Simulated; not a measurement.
# VAu4: Hubbard U from linear response

Wanted: U for V in VAu4 without fitting to experiment.

Calculated with an electronic-structure code; functionals named at each step; plane waves, collinear spin, no spin–orbit coupling.

## Step 1: The structure

The structure is tetragonal, space group I4/m (No. 87). The conventional cell has a = 6.491 Å, b = 6.491 Å, c = 4.030 Å, α = 90.00°, β = 90.00°, γ = 90.00°. Nearest to V lie 12 Au at 2.86 to 2.90 Å. Nearest to Au lie 9 Au at 2.83 to 2.98 Å and 3 V at 2.86 to 2.90 Å. Farther neighbours are not listed.

The cell comes from a database of computed structures, and need not be the one that the compound takes in experiment.

## Step 2: The reference order

The response depends on the magnetic state, so a state is chosen first.

2 starts were run under PBE; the lowest per atom is taken, and its run is shown. Energies are taken at zero occupation width.

The input, input.yaml:

```yaml
crystal:
  lattice:
    - [-6.49105035, 6.49105035, 4.03005604]
    - [0.0, 0.0, 4.03005604]
    - [0.0, 6.49105035, 0.0]
  atoms:
    - { symbol: V, position: [0.0, 0.0, 0.0], spin: 1.5 }
    - { symbol: V, position: [0.5, 0.0, 0.0], spin: -1.5 }
    - { symbol: Au, position: [0.79525645, 0.20474355, 0.80815997] }
    - { symbol: Au, position: [0.29525645, 0.20474355, 0.80815997] }
    - { symbol: Au, position: [0.70474355, 0.79525645, 0.19184003] }
    - { symbol: Au, position: [0.20474355, 0.79525645, 0.19184003] }
    - { symbol: Au, position: [0.60341642, 0.39658358, 0.60132713] }
    - { symbol: Au, position: [0.10341642, 0.39658358, 0.60132713] }
    - { symbol: Au, position: [0.89658358, 0.60341642, 0.39867287] }
    - { symbol: Au, position: [0.39658358, 0.60341642, 0.39867287] }
magnetization:
  spin_polarized: true
kpoints:
  mp_grid: { grid: [5, 10, 10] }
hamiltonian:
  xc: pbe
scf:
  occupations: { method: fermi_dirac, width: 0.09 }
output:
  eigenvalues: true
  write_density: true
  write_potential: true
  elf: true
  volumetric_format: npy
```

Launch:

```sh
$ dft run input.yaml --threads 4 --pin off --max-ram 8192MiB --backend cpu --events-out ev --progress --plain --runs-dir out
```

Numbers of over 12 decimals in the logs are rounded to 6 here.

The program printed:

```text
Engine: dft, aarch64-unknown-linux-gnu
Pseudopotentials: kind: paw
Pseudopotential: V, paw, valence charge 13, recommended cutoff 420 eV (normal), V.paw
Pseudopotential: Au, paw, valence charge 19, recommended cutoff 420 eV (normal), Au.paw
Functional definition: PBE
  parameter kappa = 0.804
  parameter beta = 0.066725
  exchange = pbe_x(kappa = kappa, mu = beta*pi^2/3)
  correlation = pbe_c(beta = beta)
Crystal: 10 atoms, lattice volume = 169.801 Å³
Basis set: ecut = 420 eV, 3313 PW (Γ)
Bands: 109, of which v1, the nominal top of the filled ones, is band 89 counted from 1 (88 counted from 0)
Symmetry: 8 space group operations
Space group: P4/m (ITA 83), of the structure as read, at distance tolerance 5.5e-5 Å
Magnetic group: BNS 83.50 (UNI 710), of the structure as read, at distance tolerance 5.5e-5 Å
k-points: 81 of 500
Non-local potential: V, projectors of the file, l = 0: 3, l = 1: 2, l = 2: 3, l = 3: 1
Non-local potential: Au, projectors of the file, l = 0: 3, l = 1: 2, l = 2: 2, l = 3: 1
PAW form: soft (Blöchl's): semilocal exchange-correlation on the pseudo side does not see the compensation charge
PAW one-centre angular grid: V, 590 points (default); XC on 64 Gauss nodes
PAW one-centre angular grid: Au, 590 points (default); XC on 64 Gauss nodes
Initial density: superposition of atomic densities (chi_scale 0.1, normalization cell, long waves kept (reshape's long-wave potential 0.00 eV rms))
Starting moments: Σ|m| = 3 μB on 2 of 10 sites
Starting magnetic order: antiferromagnet; a translation exchanges its spin sublattices: spin-degenerate at every k-point
[...]
SCF converged after 13 iterations
Magnetization: 0.0000 μB (89.0000 up, 89.0000 down)
Absolute magnetization: 5.2102 μB (∫|ρ↑−ρ↓|, with the PAW one-centre terms)
Spin contamination: 2.0537 ħ² per cell (⟨S²⟩ above its minimum at these occupations)
Per-site moments (μB) at R_I (Å): [(2.139749, 1.180069), (-2.139749, 1.180069), (-0.020907, 1.168678), (0.020907, 1.168678), (0.020907, 1.168678), (-0.020907, 1.168678), (-0.020907, 1.168678), (0.020907, 1.168678), (0.020907, 1.168678), (-0.020907, 1.168678)]
Free energy (F): -111019.770022 eV
Harris-Foulkes:  -111019.770022 eV  (|F-HF|=1.04e-8)
Internal energy: -111019.555644 eV  (E = F + TS)
E sigma→0 (E₀):  -111019.662833 eV
Entropy (-TS):   -0.214377 eV (-21.438 meV/atom)
Fermi energy:    19.467065 eV
--- Per-component energies (eV) ---
  E_band       = -2115.086591
  E_kinetic    = 5501.883940
  E_local      = -16083.271002  (includes V_loc(G=0)·N_el)
  E_nonlocal   = 500.562547
  E_hartree    = 6892.287543
  E_xc         = -2085.020475
  E_vxc        = -2532.721732  (∫ρ·V_xc dr)
  E_paw        = -79877.878238  (= ΣΔE_a)
  E_vpaw       = -3286.130002  (= ΣTr[D̂ρ^β])
  E_aug_tail   = 0.012335  (compensation charges beyond the density's cutoff)
  E_ewald      = -25868.132294
  E_smearing   = -0.214377  (= −TS)
  E_closure    = 0.000000  (closes the sum)
  Σ components = -111019.770022   (vs F -111019.770022, Δ=0.00e0)
--- Band table (eV; the first three rows and the last of 162) ---
  k-point 0 ↑: bands = [... 85 lower, 17.5257, 18.9721, 19.2465, 19.5692, 19.5692, 20.3917, 20.6839, 20.8742, ... 16 higher]
  k-point 1 ↑: bands = [... 85 lower, 18.0105, 18.9392, 19.2414, 19.4807, 19.5604, 20.2463, 20.5944, 20.6867, ... 16 higher]
  k-point 2 ↑: bands = [... 85 lower, 18.5443, 18.8937, 19.2273, 19.3850, 19.5328, 20.0325, 20.5615, 20.7658, ... 16 higher]
  k-point 80 ↓: bands = [... 85 lower, 18.1028, 18.9758, 19.1372, 19.3598, 19.6059, 20.0414, 20.4005, 20.4671, ... 16 higher]
```

Run time: 49 s. Hardware: 4 threads of Arm Neoverse V2, shared host; peak memory 1.9 GiB; 3.2 min of CPU time.

```
                         start  atoms        final state  energy (meV an atom)
                    parallel +      5      ferromagnetic                  17.5
compensated q=(1/2,1/2,1/2) +−     10  antiferromagnetic                   0.0
```

Spin moment in the sphere by atom:

```
atom  spin moment in the sphere (μB)
  V1                            2.14
  V2                           -2.14
 Au3                           -0.02
 Au4                            0.02
 Au5                            0.02
 Au6                           -0.02
 Au7                           -0.02
 Au8                            0.02
 Au9                            0.02
Au10                           -0.02
```

Spin density of the compensated q=(1/2,1/2,1/2) +− start:

Spin density in the ac plane at fractional y = 0.000, with atoms of V within 0.2 Å of it.

Ten even steps from '_' (-2.3 e/Å³) to '@' (2.3 e/Å³), each cell a mean:
```
@@%%**++++================::__..--================++++**
******++++==================------================++++++
++++++++++++========================================++++
++++++++++++==========================================++
==++++++++==============================================
========================================================
========================================================
========================================================
========================================================
========================================================
========================================================
========================================================
================================================++++++==
++============================================++++++++++
++++==========================================++++++++++
++++++==================----==================++++++****
##++++++================::..::================++++++**%%
@@**++++================--____::================++++**@@
```
Columns run along a (10.0 Å), rows up along c (6.5 Å). Atoms in or near the plane, at fractional coordinates: V at (0.00, 0.00), V at (0.50, 0.00).

## Step 3: PBE

A run without U, to see what the plain functional makes of this start.

input.yaml, as its differences from that of step 2:

```diff
@@ -6,4 +6,4 @@
   atoms:
-    - { symbol: V, position: [0.0, 0.0, 0.0], spin: 1.5 }
-    - { symbol: V, position: [0.5, 0.0, 0.0], spin: -1.5 }
+    - { symbol: V, position: [0.0, 0.0, 0.0], spin: 2.4 }
+    - { symbol: V, position: [0.5, 0.0, 0.0], spin: -2.4 }
     - { symbol: Au, position: [0.79525645, 0.20474355, 0.80815997] }
@@ -23,8 +23,4 @@
 scf:
-  occupations: { method: fermi_dirac, width: 0.09 }
+  occupations: { method: fermi_dirac, width: 0.1 }
 output:
   eigenvalues: true
-  write_density: true
-  write_potential: true
-  elf: true
-  volumetric_format: npy
```

The program printed:

```text
[...]
Crystal: 10 atoms, lattice volume = 169.801 Å³
Basis set: ecut = 420 eV, 3313 PW (Γ)
Bands: 110, of which v1, the nominal top of the filled ones, is band 89 counted from 1 (88 counted from 0)
Symmetry: 8 space group operations
[...]
k-points: 81 of 500
[...]
Starting moments: Σ|m| = 4.8 μB on 2 of 10 sites
[...]
SCF iter   1: F=—  HF=-111029.237843 eV  |F-HF|=—  |Δ(HF+E_count)|=         —  Δρ=9.12e-2 (↑9.12e-2 ↓9.12e-2)  dr2=8.95e1  dr2_m=1.38e0  M=0.000 μB ∫|m|=6.751 μB  β_m=0.30  ethr=3.10e-3  ⟨swp⟩=4.1  Hψ=26097  notcnv=0  defer=205
[...]
SCF iter  13: F=-111019.794846 eV  HF=-111019.794846 eV  |F-HF|=8.73e-10  |Δ(HF+E_count)|=   1.78e-9  Δρ=4.10e-7 (↑4.10e-7 ↓4.10e-7)  dr2=1.06e-9  dr2_m=8.04e-11  M=0.000 μB ∫|m|=5.171 μB  ethr=1.63e-11  ⟨swp⟩=7.9  Hψ=28014  notcnv=0
SCF 1 converged in 13 iterations: F = -111019.794846 eV  dr2 = 1.06e-9
[...]
SCF converged after 13 iterations
Magnetization: 0.0000 μB (89.0000 up, 89.0000 down)
Absolute magnetization: 5.2006 μB (∫|ρ↑−ρ↓|, with the PAW one-centre terms)
[...]
Per-site moments (μB) at R_I (Å): [(2.136628, 1.180069), (-2.136628, 1.180069), (-0.020947, 1.168678), (0.020947, 1.168678), (0.020947, 1.168678), (-0.020947, 1.168678), (-0.020947, 1.168678), (0.020947, 1.168678), (0.020947, 1.168678), (-0.020947, 1.168678)]
Free energy (F): -111019.794846 eV
[...]
Internal energy: -111019.536648 eV  (E = F + TS)
E sigma→0 (E₀):  -111019.665747 eV
Entropy (-TS):   -0.258198 eV (-25.820 meV/atom)
Fermi energy:    19.467209 eV
[...]
--- Band table (eV; the first three rows and the last of 162) ---
  k-point 0 ↑: bands = [... 85 lower, 17.5258, 18.9729, 19.2454, 19.5675, 19.5675, 20.3901, 20.6840, 20.8719, ... 17 higher]
  k-point 1 ↑: bands = [... 85 lower, 18.0107, 18.9398, 19.2400, 19.4790, 19.5587, 20.2460, 20.5931, 20.6862, ... 17 higher]
  k-point 2 ↑: bands = [... 85 lower, 18.5448, 18.8933, 19.2257, 19.3834, 19.5311, 20.0329, 20.5600, 20.7650, ... 17 higher]
  k-point 80 ↓: bands = [... 85 lower, 18.1024, 18.9764, 19.1358, 19.3580, 19.6042, 20.0418, 20.3999, 20.4638, ... 17 higher]
```

Run time: 43 s. Hardware: 4 threads; peak memory 2 GiB; 2.8 min of CPU time.

This step gave:

```
magnetization  : 0 μB
final state    : antiferromagnetic
largest moment : 2.137 μB
```

## Step 4: PBE, one cell

The cheapest recipe shifts the site in the one cell.

input.yaml, as its differences from that of step 3:

```diff
@@ -22,2 +22,5 @@
   xc: pbe
+  hubbard:
+    sites: [{ species: V, l: d, u_eff: linear-response }]
+    projectors: ortho-atomic
 scf:
```

The program printed:

```text
[...]
davidson cushion auto → off  (block headroom 21 ≥ Hubbard manifold empty extent 7; pin scf.eigensolver.cushion to override)
LR-U cycle 1: input U_eff = [0.000, 0.000] eV
Crystal: 10 atoms, lattice volume = 169.801 Å³
Basis set: ecut = 420 eV, 3313 PW (Γ)
Bands: 110, of which v1, the nominal top of the filled ones, is band 89 counted from 1 (88 counted from 0)
Symmetry: 8 space group operations
[...]
k-points: 81 of 500
[...]
Starting moments: Σ|m| = 4.8 μB on 2 of 10 sites
[...]
SCF iter   1: F=—  HF=-111058.581991 eV  |F-HF|=—  |Δ(HF+E_count)|=         —  Δρ=2.39e-1 (↑2.39e-1 ↓2.39e-1)  dr2=6.54e2  dr2_m=4.54e0  M=0.000 μB ∫|m|=1.718 μB  β_m=0.30  ethr=1.00e-1  ⟨swp⟩=5.3  Hψ=24954  notcnv=0
[...]
SCF iter   6: F=—  HF=-111019.739057 eV  |F-HF|=—  |Δ(HF+E_count)|=   1.60e-1  Δρ=1.25e-2 (↑1.25e-2 ↓1.25e-2)  dr2=8.47e-1  dr2_m=1.16e-1  M=0.000 μB ∫|m|=4.507 μB  β_m=0.30  ethr=2.46e-4  ⟨swp⟩=4.1  Hψ=23530  notcnv=0  defer=18
[...]
spin-set hold released at iteration 6 (site moments contracting): the magnetisation degrees of freedom join the quasi-Newton model from the next iteration; the mixer history was flushed
SCF iter   7: F=—  HF=-111019.719128 eV  |F-HF|=—  |Δ(HF+E_count)|=   1.99e-2  Δρ=4.13e-3 (↑4.13e-3 ↓4.13e-3)  dr2=6.11e-2  dr2_m=8.86e-3  M=0.000 μB ∫|m|=4.877 μB  β_m=0.31  ethr=2.46e-4  ⟨swp⟩=3.1  Hψ=19076  notcnv=0  defer=2
[...]
SCF iter  19: F=-111019.794846 eV  HF=-111019.794846 eV  |F-HF|=1.46e-11  |Δ(HF+E_count)|=  5.82e-11  Δρ=3.42e-8 (↑3.42e-8 ↓3.42e-8)  dr2=6.20e-12  dr2_m=5.58e-13  M=0.000 μB ∫|m|=5.171 μB  ethr=3.89e-12 (applied; sched 1.00e-12)  ⟨swp⟩=2.0  Hψ=16357  notcnv=0
SCF 1 converged in 19 iterations: F = -111019.794846 eV  dr2 = 6.20e-12
[...]
Starting moments: Σ|m| = 4.8 μB on 2 of 10 sites; this step starts from the density that it was given
[...]
the translation (0.5, 0, 0) carries every atom to within crystal.symmetry.tolerance of an atom of its element with the starting moment reversed, but both spin channels are solved: the Hamiltonian holds a term that the translation does not carry onto itself
[...]
SCF 2 converged in 12 iterations: F = -111019.746002 eV  dr2 = 3.43e-12
[...]
SCF 3 converged in 12 iterations: F = -111019.843718 eV  dr2 = 9.26e-12
[...]
LR-U cycle 1: largest |computed − input| of the U and V asked for = 4.8451 eV
LR-U result after 1 cycle(s), on one cell, whose images are shifted too, at d_alpha = 0.0125 eV:
  orbit [0]: n₀ = 3.9087, χ₀ = -1.9705 eV⁻¹, χ = -0.1859 eV⁻¹, U = 4.845 eV, projected Ū = 4.845 eV over the magnetic orbit of site 0 (written back: yes)
[...]
Signs of the perturbation — the screened responses to the two lie 0.06 % off their mean on orbit [0]
[...]
spin-set hold released at iteration 17 (site moments' squared step at or under half its running peak, from the soft ceiling on): the magnetisation degrees of freedom join the quasi-Newton model from the next iteration; the mixer history was flushed
[...]
SCF 4 converged in 27 iterations: F = -111013.923223 eV  dr2 = 4.05e-10
Symmetry: 2 space group operations
k-points: 252 of 500
[...]
SCF 5 converged in 2 iterations: F = -111013.923223 eV  dr2 = 3.59e-10
[...]
SCF converged after 27 iterations
an eigenvalue changed by more than its tolerance at an iteration that met the thresholds in force, so the SCF went on 1 time: the last check found none over its tolerance
Magnetization: 0.0000 μB (89.0000 up, 89.0000 down)
Absolute magnetization: 6.2486 μB (∫|ρ↑−ρ↓|, with the PAW one-centre terms)
[...]
Per-site moments (μB) at R_I (Å): [(2.656972, 1.180069), (-2.656972, 1.180069), (-0.011207, 1.168678), (0.011207, 1.168678), (0.011207, 1.168678), (-0.011207, 1.168678), (-0.011207, 1.168678), (0.011207, 1.168678), (0.011207, 1.168678), (-0.011207, 1.168678)]
Free energy (F): -111013.923223 eV
[...]
Internal energy: -111013.808010 eV  (E = F + TS)
E sigma→0 (E₀):  -111013.865616 eV
Entropy (-TS):   -0.115213 eV (-11.521 meV/atom)
Fermi energy:    19.515008 eV
[...]
--- Band table (eV; the first three rows and the last of 162) ---
  k-point 0 ↑: bands = [... 85 lower, 17.6324, 17.6324, 17.6707, 20.2418, 20.6805, 20.8254, 20.8254, 21.2166, ... 17 higher]
  k-point 1 ↑: bands = [... 85 lower, 17.4424, 17.7863, 18.3733, 19.7559, 20.5455, 20.8127, 20.9743, 21.1863, ... 17 higher]
  k-point 2 ↑: bands = [... 85 lower, 17.3663, 18.1307, 18.6764, 19.5564, 20.5168, 20.7742, 20.8921, 21.3078, ... 17 higher]
  k-point 80 ↓: bands = [... 85 lower, 17.5626, 18.0947, 18.3859, 19.2525, 20.1852, 20.8280, 21.2873, 21.6119, ... 17 higher]
Occupation matrices written to <dir>
```

The job ended after 5.9 min (4 threads; peak memory 6.2 GiB).

Bare and screened response, and U:

```
site  electrons  χ₀ (1/eV)  χ (1/eV)  U (eV)
  V1      3.909     -1.970   -0.1859    4.85
  V2      3.909     -1.970   -0.1859    4.85
```

For V1 the on-site elements alone give 1/χ₀ − 1/χ = 4.87 eV, the inverses of the full matrices 4.60 eV, and the program reports 4.85 eV, after an interpolation towards a dense mesh that it makes on unshifted meshes and on single cells of several shells. The state, moments and gap printed next belong to the closing SCF at this U.

Read from the output:

```yaml
magnetization: 0 μB
final_state: antiferromagnetic
largest_moment: 2.657 μB
```

U on V is 4.85 eV. All images of the site are shifted together here, so the value is not converged.

The run warns that the state on which the response was measured is in doubt.

(Part 1 of 2 ends here.)

[Logs and program files are shortened in this print: banners, set-up blocks, solver, clock and traceback lines can be left out without a mark of their own.]

[Logs are printed without paths, hosts, clocks, repeated set-up lines and the standing remarks that a program may print on its own settings, such as how far it seeks lower states.]

[Hosts, paths, dates, database ids (printed as entryN), source tags and the programs' standing remarks are cut or masked in the printed files.]

[Where a cell is said to come from a database of computed structures, the database is the Materials Project.]
